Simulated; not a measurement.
## In_Si in SiO2 (P3_221), charge −1

How does the lattice of SiO2 (P3_221) respond to In_Si at charge −1, and which states lie at the filling edge? The model is a cell of 72 host atoms with 1 Si taken out and 1 In put in.

Method: plane-wave PAW DFT, PBEsol; relaxation and single points of a defect supercell at fixed charge in a uniform background.

## (1) Set-up

The cell holds 72 atoms: 23 Si, 48 O and 1 In. Cell: a = 9.896 Å, b = 9.896 Å, c = 10.882 Å, α = 90.0°, β = 90.0°, γ = 120.0°. It derives from SiO2 (space group P3_221). Nearest the centre at fractional (0.265, 0.265, 0.500): In11 at 0.00 Å, O17 at 1.62 Å, O5 at 1.62 Å, O15 at 1.62 Å, O7 at 1.62 Å, Si10 at 3.08 Å, Si21 at 3.08 Å, Si3 at 3.08 Å. The cell carries charge −1.

Known beforehand: the electronic dielectric constant, (2.49, 2.49, 2.52), and the static one, (4.63, 4.63, 4.85), from a response run on this crystal (DFPT, PBEsol) at that run's own cell.

The cell's shortest repeat is 9.9 Å.

## (2) Relaxing the atoms, PBEsol

Random displacements of about 0.05 Å break the site symmetry at the start, so that the relaxation can reach a distorted minimum if there is one. Forces are taken at one point at (¼, ¼, ¼). The cell holds 1 electron more than the neutral one, with a uniform background that keeps it neutral on the whole.

qm1.relax/input.yaml

```yaml
crystal:
  lattice:
    - [9.89647401, 0.0, 0.0]
    - [-4.94823701, 8.5705979, 0.0]
    - [0.0, 0.0, 10.88248217]
  atoms:
    - { symbol: Si, position: [0.0, 0.23513139, 0.16666667] }
    - { symbol: Si, position: [0.26486861, 0.26486861, 0.0] }
    - { symbol: Si, position: [0.23513139, 0.0, 0.33333333] }
    - { symbol: O, position: [0.07267881, 0.36643258, 0.27399048] }
    - { symbol: O, position: [0.29375378, 0.42732119, 0.44065715] }
    - { symbol: O, position: [0.13356742, 0.20624622, 0.10732382] }
    - { symbol: O, position: [0.20624622, 0.13356742, 0.39267618] }
    - { symbol: O, position: [0.42732119, 0.29375378, 0.05934285] }
    - { symbol: O, position: [0.36643258, 0.07267881, 0.22600952] }
    - { symbol: Si, position: [0.0, 0.23513139, 0.66666667] }
    - { symbol: In, position: [0.26486861, 0.26486861, 0.5] }
    - { symbol: Si, position: [0.23513139, 0.0, 0.83333333] }
    - { symbol: O, position: [0.07267881, 0.36643258, 0.77399048] }
    - { symbol: O, position: [0.29375378, 0.42732119, 0.94065715] }
    - { symbol: O, position: [0.13356742, 0.20624622, 0.60732382] }
    - { symbol: O, position: [0.20624622, 0.13356742, 0.89267618] }
    - { symbol: O, position: [0.42732119, 0.29375378, 0.55934285] }
    - { symbol: O, position: [0.36643258, 0.07267881, 0.72600952] }
    - { symbol: Si, position: [0.0, 0.73513139, 0.16666667] }
    - { symbol: Si, position: [0.26486861, 0.76486861, 0.0] }
    - { symbol: Si, position: [0.23513139, 0.5, 0.33333333] }
    - { symbol: O, position: [0.07267881, 0.86643258, 0.27399048] }
    - { symbol: O, position: [0.29375378, 0.92732119, 0.44065715] }
    - { symbol: O, position: [0.13356742, 0.70624622, 0.10732382] }
    - { symbol: O, position: [0.20624622, 0.63356742, 0.39267618] }
    - { symbol: O, position: [0.42732119, 0.79375378, 0.05934285] }
    - { symbol: O, position: [0.36643258, 0.57267881, 0.22600952] }
    - { symbol: Si, position: [0.0, 0.73513139, 0.66666667] }
    - { symbol: Si, position: [0.26486861, 0.76486861, 0.5] }
    - { symbol: Si, position: [0.23513139, 0.5, 0.83333333] }
    - { symbol: O, position: [0.07267881, 0.86643258, 0.77399048] }
    - { symbol: O, position: [0.29375378, 0.92732119, 0.94065715] }
    - { symbol: O, position: [0.13356742, 0.70624622, 0.60732382] }
    - { symbol: O, position: [0.20624622, 0.63356742, 0.89267618] }
    - { symbol: O, position: [0.42732119, 0.79375378, 0.55934285] }
    - { symbol: O, position: [0.36643258, 0.57267881, 0.72600952] }
    - { symbol: Si, position: [0.5, 0.23513139, 0.16666667] }
    - { symbol: Si, position: [0.76486861, 0.26486861, 0.0] }
    - { symbol: Si, position: [0.73513139, 0.0, 0.33333333] }
    - { symbol: O, position: [0.57267881, 0.36643258, 0.27399048] }
    - { symbol: O, position: [0.79375378, 0.42732119, 0.44065715] }
    - { symbol: O, position: [0.63356742, 0.20624622, 0.10732382] }
    - { symbol: O, position: [0.70624622, 0.13356742, 0.39267618] }
    - { symbol: O, position: [0.92732119, 0.29375378, 0.05934285] }
    - { symbol: O, position: [0.86643258, 0.07267881, 0.22600952] }
    - { symbol: Si, position: [0.5, 0.23513139, 0.66666667] }
    - { symbol: Si, position: [0.76486861, 0.26486861, 0.5] }
    - { symbol: Si, position: [0.73513139, 0.0, 0.83333333] }
    - { symbol: O, position: [0.57267881, 0.36643258, 0.77399048] }
    - { symbol: O, position: [0.79375378, 0.42732119, 0.94065715] }
    - { symbol: O, position: [0.63356742, 0.20624622, 0.60732382] }
    - { symbol: O, position: [0.70624622, 0.13356742, 0.89267618] }
    - { symbol: O, position: [0.92732119, 0.29375378, 0.55934285] }
    - { symbol: O, position: [0.86643258, 0.07267881, 0.72600952] }
    - { symbol: Si, position: [0.5, 0.73513139, 0.16666667] }
    - { symbol: Si, position: [0.76486861, 0.76486861, 0.0] }
    - { symbol: Si, position: [0.73513139, 0.5, 0.33333333] }
    - { symbol: O, position: [0.57267881, 0.86643258, 0.27399048] }
    - { symbol: O, position: [0.79375378, 0.92732119, 0.44065715] }
    - { symbol: O, position: [0.63356742, 0.70624622, 0.10732382] }
    - { symbol: O, position: [0.70624622, 0.63356742, 0.39267618] }
    - { symbol: O, position: [0.92732119, 0.79375378, 0.05934285] }
    - { symbol: O, position: [0.86643258, 0.57267881, 0.22600952] }
    - { symbol: Si, position: [0.5, 0.73513139, 0.66666667] }
    - { symbol: Si, position: [0.76486861, 0.76486861, 0.5] }
    - { symbol: Si, position: [0.73513139, 0.5, 0.83333333] }
    - { symbol: O, position: [0.57267881, 0.86643258, 0.77399048] }
    - { symbol: O, position: [0.79375378, 0.92732119, 0.94065715] }
    - { symbol: O, position: [0.63356742, 0.70624622, 0.60732382] }
    - { symbol: O, position: [0.70624622, 0.63356742, 0.89267618] }
    - { symbol: O, position: [0.92732119, 0.79375378, 0.55934285] }
    - { symbol: O, position: [0.86643258, 0.57267881, 0.72600952] }
  host:
    repeats: [2, 2, 2]
    atoms:
      - { symbol: Si, position: [0.0, 0.47026278, 0.33333333] }
      - { symbol: Si, position: [0.52973722, 0.52973722, 0.0] }
      # ... 7 more atoms of the perfect host
total_charge: -1
basis:
  ecutwfc: 420
  xc_grid: 2
hamiltonian:
  xc: pbesol
  pseudopotentials: { kind: paw, paw: { folder: soft_1 }, xc_functional: pbe }
kpoints:
  mp_grid: { grid: [1, 1, 1], shift: [0.25, 0.25, 0.25] }
scf:
  occupations: { method: fixed }
  max_iter: 60
output:
  forces: true
  charged_corrections:
    epsilon: [2.49, 2.49, 2.52]
    static_epsilon: [4.63, 4.63, 4.85]
    defect_position: [0.264869, 0.264869, 0.5]
relax:
  f_tol: 0.02
  max_steps: 80
  random_displacement: { amplitude: 0.05, seed: 1199 }
checkpoint:
  write: "../qm1.relax.run"
  compress: false
  write_wavefunctions: true
  write_every: 100000
```

Started as:

```bash
$ dft run input.yaml --threads 4 --pin off --max-ram 7536MiB --backend cpu --events-out ev --progress --plain --runs-dir out
```

Numbers of over 12 decimals in the logs are rounded to 6 here.

The log of the run:

```text
[... repeated set-up lines and file paths are left out, and long positions are rounded to six places ...]
Engine: dft, aarch64-unknown-linux-gnu
Pseudopotentials: kind: paw
Pseudopotential: Si, paw, valence charge 4, recommended cutoff 420 eV (normal), soft_1/Si.paw
Pseudopotential: O, paw, valence charge 6, recommended cutoff 420 eV (normal), soft_1/O.paw
Pseudopotential: In, paw, valence charge 13, recommended cutoff 420 eV (normal), soft_1/In.paw
Functional definition: PBEsol
  exchange = pbesol_x
  correlation = pbesol_c
Crystal: 72 atoms, lattice volume = 923.038 Å³
Basis set: ecut = 420 eV, 18049 PW (Γ), exchange–correlation on 144×144×150 points (8 copies of the dense FFT grid, shifted against one another)
Bands: 269, of which v1, the nominal top of the filled ones, is band 197 counted from 1 (196 counted from 0)
Symmetry: 1 space group operations
k-points: 1
Non-local potential: Si, projectors of the file, l = 0: 2, l = 1: 2, l = 2: 1
Non-local potential: O, projectors of the file, l = 0: 2, l = 1: 2, l = 2: 1
Non-local potential: In, projectors of the file, l = 0: 2, l = 1: 2, l = 2: 2, l = 3: 1
PAW form: soft (Blöchl's): semilocal exchange-correlation on the pseudo side does not see the compensation charge
PAW frozen core: Si, regenerated for the run's functional, and the local potential with it (the file was generated under x = pbe(κ = 0.804, μ = 0.219515), c = pbe(β = 0.066725))
PAW frozen core: O, regenerated for the run's functional, and the local potential with it (the file was generated under x = pbe(κ = 0.804, μ = 0.219515), c = pbe(β = 0.066725))
PAW frozen core: In, regenerated for the run's functional, and the local potential with it (the file was generated under x = pbe(κ = 0.804, μ = 0.219515), c = pbe(β = 0.066725))
PAW one-centre angular grid: Si, 110 points (default); XC on 64 Gauss nodes
PAW one-centre angular grid: O, 110 points (default); XC on 64 Gauss nodes
PAW one-centre angular grid: In, 590 points (default); XC on 64 Gauss nodes
Initial density: superposition of atomic densities (chi_scale 0.1, normalization cell, long waves kept (reshape's long-wave potential 0.41 eV rms))
Initial wavefunctions: pseudopotential atomic-orbital guess
Functional: x = pbesol(κ = 0.804, μ = 0.123457), c = pbesol(β = 0.046)
SCF iter   1: F=—  HF=-46836.744393 eV  |F-HF|=—  |Δ(HF+E_count)|=         —  Δρ=1.20e-1  dr2=1.29e2  ethr=3.10e-3  ⟨swp⟩=5.0  Hψ=972  notcnv=0  defer=70
preconditioner: auto → Resta (q_TF=auto, 2.367 Å⁻¹)  ε∞=2.8  [insulator: Δε(μ)=6.645 eV  Ē_g=18.034 eV  n_scr=212 (ndim 8)  ℏωp=24.3 eV  f_vac=0.006  ε∞_Penn≈2.8]
SCF iter   2: F=—  HF=-46801.119219 eV  |F-HF|=—  |Δ(HF+E_count)|=    3.56e1  Δρ=4.24e-2  dr2=9.20e0  ethr=3.10e-3  ⟨swp⟩=4.0  Hψ=627  notcnv=0  defer=69
SCF iter   3: F=—  HF=-46799.596629 eV  |F-HF|=—  |Δ(HF+E_count)|=    1.52e0  Δρ=1.96e-2  dr2=2.52e0  ethr=2.33e-3  ⟨swp⟩=2.0  Hψ=286  notcnv=0  defer=68
SCF iter   4: F=—  HF=-46799.314224 eV  |F-HF|=—  |Δ(HF+E_count)|=   2.82e-1  Δρ=2.54e-3  dr2=5.55e-2  ethr=6.40e-4  ⟨swp⟩=4.0  Hψ=440  notcnv=0  defer=69
SCF iter   5: F=—  HF=-46799.342734 eV  |F-HF|=—  |Δ(HF+E_count)|=   2.85e-2  Δρ=1.42e-3  dr2=1.52e-2  ethr=1.41e-5  ⟨swp⟩=3.0  Hψ=435  notcnv=0  defer=70
SCF iter   6: F=—  HF=-46799.350536 eV  |F-HF|=—  |Δ(HF+E_count)|=   7.80e-3  Δρ=6.40e-4  dr2=3.02e-3  ethr=3.86e-6  ⟨swp⟩=3.0  Hψ=401  notcnv=0  defer=70
SCF iter   7: F=—  HF=-46799.350430 eV  |F-HF|=—  |Δ(HF+E_count)|=   1.06e-4  Δρ=1.22e-4  dr2=1.32e-4  ethr=7.66e-7  ⟨swp⟩=2.0  Hψ=359  notcnv=0  defer=70
SCF iter   8: F=—  HF=-46799.350709 eV  |F-HF|=—  |Δ(HF+E_count)|=   2.78e-4  Δρ=6.72e-5  dr2=3.32e-5  ethr=3.34e-8  ⟨swp⟩=2.0  Hψ=400  notcnv=0  defer=70
SCF iter   9: F=-46799.350719 eV  HF=-46799.350718 eV  |F-HF|=1.44e-6  |Δ(HF+E_count)|=   9.08e-6  Δρ=2.08e-5  dr2=3.14e-6  ethr=2.54e-9  ⟨swp⟩=5.0  Hψ=920  notcnv=0
SCF 1 converged in 9 iterations: F = -46799.350719 eV  dr2 = 3.14e-6
  greatest PAW one-centre occupation: 0.993 electrons in one spin orbital (limit 2), on the In atom at site 10 (counted from 0), in its partial waves of l = 2
relax step   1: F+E_penalty+E_count = -46799.35071922 eV  Δ(F+E_penalty+E_count) = +0.000e0 eV  max|allowed force component| = 1.750e1 eV/Å  Δτ_max = 0.0000 Å  (9 SCF iters, dr2 threshold 1.00e-5 eV, accepted)
[... the SCF cycles and remarks between the steps are left out from here to the last step ...]
relax step   2: F+E_penalty+E_count = -46809.22151724 eV  Δ(F+E_penalty+E_count) = -9.871e0 eV  max|allowed force component| = 5.174e0 eV/Å  Δτ_max = 0.1996 Å  (6 SCF iters, dr2 threshold 1.00e-4 eV, accepted)
relax step   3: F+E_penalty+E_count = -46811.84883007 eV  Δ(F+E_penalty+E_count) = -2.627e0 eV  max|allowed force component| = 1.267e0 eV/Å  Δτ_max = 0.1674 Å  (6 SCF iters, dr2 threshold 1.00e-4 eV, accepted)
relax step   4: F+E_penalty+E_count = -46812.61370020 eV  Δ(F+E_penalty+E_count) = -7.649e-1 eV  max|allowed force component| = 2.692e-1 eV/Å  Δτ_max = 0.2000 Å  (6 SCF iters, dr2 threshold 1.00e-4 eV, accepted)
relax step   5: F+E_penalty+E_count = -46812.72826948 eV  Δ(F+E_penalty+E_count) = -1.146e-1 eV  max|allowed force component| = 1.042e-1 eV/Å  Δτ_max = 0.1079 Å  (7 SCF iters, dr2 threshold 4.53e-6 eV, accepted)
relax step   6: F+E_penalty+E_count = -46812.73561759 eV  Δ(F+E_penalty+E_count) = -7.348e-3 eV  max|allowed force component| = 2.871e-2 eV/Å  Δτ_max = 0.0370 Å  (7 SCF iters, dr2 threshold 6.79e-7 eV, accepted)
SCF iter   1: F=—  HF=-46812.737710 eV  |F-HF|=—  |Δ(HF+E_count)|=         —  Δρ=4.53e-4  dr2=1.17e-3  ethr=3.12e-6  ⟨swp⟩=5.0  Hψ=536  notcnv=0  defer=70
SCF iter   2: F=—  HF=-46812.737410 eV  |F-HF|=—  |Δ(HF+E_count)|=   3.00e-4  Δρ=2.53e-4  dr2=3.80e-4  ethr=2.97e-7  ⟨swp⟩=2.0  Hψ=409  notcnv=0  defer=70
SCF iter   3: F=—  HF=-46812.737338 eV  |F-HF|=—  |Δ(HF+E_count)|=   7.22e-5  Δρ=8.54e-5  dr2=4.64e-5  ethr=9.64e-8  ⟨swp⟩=2.0  Hψ=362  notcnv=0  defer=66
SCF iter   4: F=—  HF=-46812.736079 eV  |F-HF|=—  |Δ(HF+E_count)|=   1.26e-3  Δρ=2.43e-5  dr2=3.02e-6  ethr=1.18e-8  ⟨swp⟩=2.0  Hψ=354  notcnv=0  defer=66
SCF iter   5: F=—  HF=-46812.736080 eV  |F-HF|=—  |Δ(HF+E_count)|=   7.95e-7  Δρ=1.02e-5  dr2=7.86e-7  ethr=7.67e-10  ⟨swp⟩=2.0  Hψ=382  notcnv=0  defer=66
SCF iter   6: F=—  HF=-46812.736080 eV  |F-HF|=—  |Δ(HF+E_count)|=   1.63e-7  Δρ=3.63e-6  dr2=1.05e-7  ethr=1.99e-10  ⟨swp⟩=2.0  Hψ=354  notcnv=0  defer=66
SCF iter   7: F=-46812.736080 eV  HF=-46812.736080 eV  |F-HF|=6.09e-9  |Δ(HF+E_count)|=   3.48e-9  Δρ=1.34e-6  dr2=1.45e-8  ethr=2.54e-11  ⟨swp⟩=5.0  Hψ=825  notcnv=0
SCF 7 converged in 7 iterations: F = -46812.736080 eV  dr2 = 1.45e-8
relax step   7: F+E_penalty+E_count = -46812.73607967 eV  Δ(F+E_penalty+E_count) = -4.621e-4 eV  max|allowed force component| = 6.857e-3 eV/Å  Δτ_max = 0.0059 Å  (7 SCF iters, accepted)
NSCF: frozen V_eff on 1 k-points
the band table was solved once a step of the walk had ended and its energy, with any forces and stress, was formed, with the checks that follow a solve (1463 applications of the Hamiltonian). They found nothing against the state; [...]
SCF converged after 7 iterations
Free energy (F): -46812.736080 eV
Harris-Foulkes:  -46812.736080 eV  (|F-HF|=6.09e-9)
Internal energy: -46812.736080 eV  (E = F + TS)
E sigma→0 (E₀):  -46812.736080 eV
Fermi energy:    2.892864 eV
--- Per-component energies (eV) ---
  E_band       = -1708.295186
  E_kinetic    = 9477.147651
  E_local      = -24584.893737  (includes V_loc(G=0)·N_el)
  E_nonlocal   = 3372.870548
  E_hartree    = 9038.379390
  E_xc         = -4852.239041
  E_vxc        = -5584.085837  (∫ρ·V_xc dr)
  E_paw        = -23178.649692  (= ΣΔE_a)
  E_vpaw       = -2466.131281  (= ΣTr[D̂ρ^β])
  E_aug_tail   = 0.040223  (compensation charges beyond the density's cutoff)
  E_ewald      = -16088.047042
  E_core_change = 2.655620  (= ΣΔE_core)
  E_smearing   = -0.000000  (= −TS)
  E_closure    = -0.000000  (closes the sum)
  E_deformation_potential = -11.845846  (in the stress; not in F)
  Σ components = -46812.736080   (vs F -46812.736080, Δ=0.00e0)
--- Forces (eV/Å), atoms counted from 1 ---
  atom   1  Si     0.00203959    -0.00012452     0.00685724
  atom   2  Si    -0.00017911     0.00024694    -0.00085223
  atom   3  Si    -0.00043076    -0.00525319    -0.00223049
  [... 1 atom left out ...]
  atom   5  O      0.00094943    -0.00224392    -0.00055347
  [... 1 atom left out ...]
  atom   7  O     -0.00040242     0.00654449     0.00233488
  [... 2 atoms left out ...]
  atom  10  Si    -0.00458926    -0.00320739     0.00254295
  atom  11  In     0.00077301     0.00292565     0.00093419
  [... 3 atoms left out ...]
  atom  15  O      0.00562273     0.00255696    -0.00280010
  [... 1 atom left out ...]
  atom  17  O     -0.00216331    -0.00002934     0.00069441
  atom  18  O     -0.00172028    -0.00108853     0.00422829
  [... 2 atoms left out ...]
  atom  21  Si    -0.00368903     0.00408933     0.00122312
  [... 24 atoms left out ...]
  atom  46  Si     0.00659331    -0.00015616    -0.00084967
  [... 26 atoms left out ...]
  max |Σ_I F_I| component: 2.95e-5 eV/Å
--- Charged-cell corrections in eV (Makov–Payne, q = -1.000 e, ε = [4.630, 4.630, 4.850]) ---
  F (periodic)     = -46812.736080  (uncorrected; the corrections below are reported, never added to it)
  E_corr1          = +0.446651  (monopole, q²α_M/2ε̄L, of the cell on which ε is isotropic)
  F Makov-Payne    = -46812.289428  (F + E_corr1; no measured alignment; for a localised charge, not one spread in a band: unchecked)
  no potential alignment in this run, which stands beside a crystal: run the host's input off dft write-host-input, and read the two finished runs by dft place-levels (neither reads a slab, a wire or a sheet, whose cell leaves a vacuum)
--- Band table (eV) ---
  k-point 0: bands = ["-16.7315", "-16.5737", "-16.5421", "-16.5031", [... 261 left out ...] "14.0346", "14.0671", "14.1573", "14.2078"]
--- Relaxed structure (7 steps of the walk, 7 accepted, 0 SCFs on fresh bases) ---
  F+E_penalty+E_count = -46812.73607967 eV   max|allowed force component| = 6.857e-3 eV/Å
  atoms:
    - { symbol: Si, position: [0.006791, 0.240970, 0.172346] }
    - { symbol: Si, position: [0.271487, 0.271678, 0.000348] }
    - { symbol: Si, position: [0.225592, 0.002386, 0.323770] }
    [... 1 atom left out ...]
    - { symbol: O, position: [0.311160, 0.488902, 0.448030] }
    [... 1 atom left out ...]
    - { symbol: O, position: [0.190128, 0.137842, 0.356723] }
    [... 2 atoms left out ...]
    - { symbol: Si, position: [0.002408, 0.225817, 0.676898] }
    - { symbol: In, position: [0.283177, 0.283226, 0.500283] }
    [... 3 atoms left out ...]
    - { symbol: O, position: [0.137877, 0.190387, 0.643924] }
    [... 1 atom left out ...]
    - { symbol: O, position: [0.488787, 0.311068, 0.552555] }
    - { symbol: O, position: [0.372869, 0.074902, 0.721347] }
    [... 2 atoms left out ...]
    - { symbol: Si, position: [0.234381, 0.522359, 0.332447] }
    [... 24 atoms left out ...]
    - { symbol: Si, position: [0.522317, 0.234504, 0.668239] }
    [... 26 atoms left out ...]
```

Wall time 91 s (4 threads of Arm Neoverse V1, shared host); peak memory 1.6 GiB.

Step by step:

| step | energy less that of the first step (eV) | largest force component (eV/Å) |
| --- | --- | --- |
| 1 | 0.0000 | 17.4959 |
| 2 | -9.8708 | 5.1739 |
| 3 | -12.4981 | 1.2666 |
| 4 | -13.2630 | 0.2692 |
| 5 | -13.3775 | 0.1042 |
| 6 | -13.3849 | 0.0287 |
| 7 | -13.3854 | 0.0069 |

The atoms that moved most (Å, from the sites as typed, ahead of the random displacement, the mean shift of all atoms taken out):

| atom | dx | dy | dz | length |
| --- | --- | --- | --- | --- |
| O17 | 0.523 | 0.147 | -0.078 | 0.549 |
| O5 | -0.132 | 0.526 | 0.076 | 0.548 |
| O7 | -0.180 | 0.035 | -0.395 | 0.436 |
| O15 | 0.122 | -0.138 | 0.395 | 0.435 |
| O51 | 0.303 | -0.050 | 0.192 | 0.362 |
| O25 | -0.195 | 0.235 | -0.190 | 0.360 |
| O53 | 0.213 | -0.071 | -0.026 | 0.227 |
| O23 | -0.169 | 0.148 | 0.026 | 0.226 |

The largest force component ends at 0.0069 eV/Å, within the tolerance of 0.02 eV/Å. The energy fell by 13.39 eV, counted from the randomly displaced start.

Neighbours of In11 at the end:

| atom | distance (Å) |
| --- | --- |
| O17 | 1.995 |
| O5 | 1.995 |
| O7 | 2.008 |
| O15 | 2.009 |
| Si3 | 3.187 |
| Si10 | 3.187 |
| Si21 | 3.211 |
| Si46 | 3.212 |

[end of part 1 of 2]

[Logs are printed without paths, hosts, clocks, repeated set-up lines and the standing remarks that a program may print on its own settings, such as how far it seeks lower states.]

[Hosts, paths, dates, database ids (printed as entryN), source tags and the programs' standing remarks are cut or masked in the printed files.]

[A defect's name tells the site on which it was built; relaxed atoms can leave that site.]

[For some hosts the program warned that the k-mesh of the response run may be too coarse for force constants and the static dielectric constant; such warnings are not shown here.]
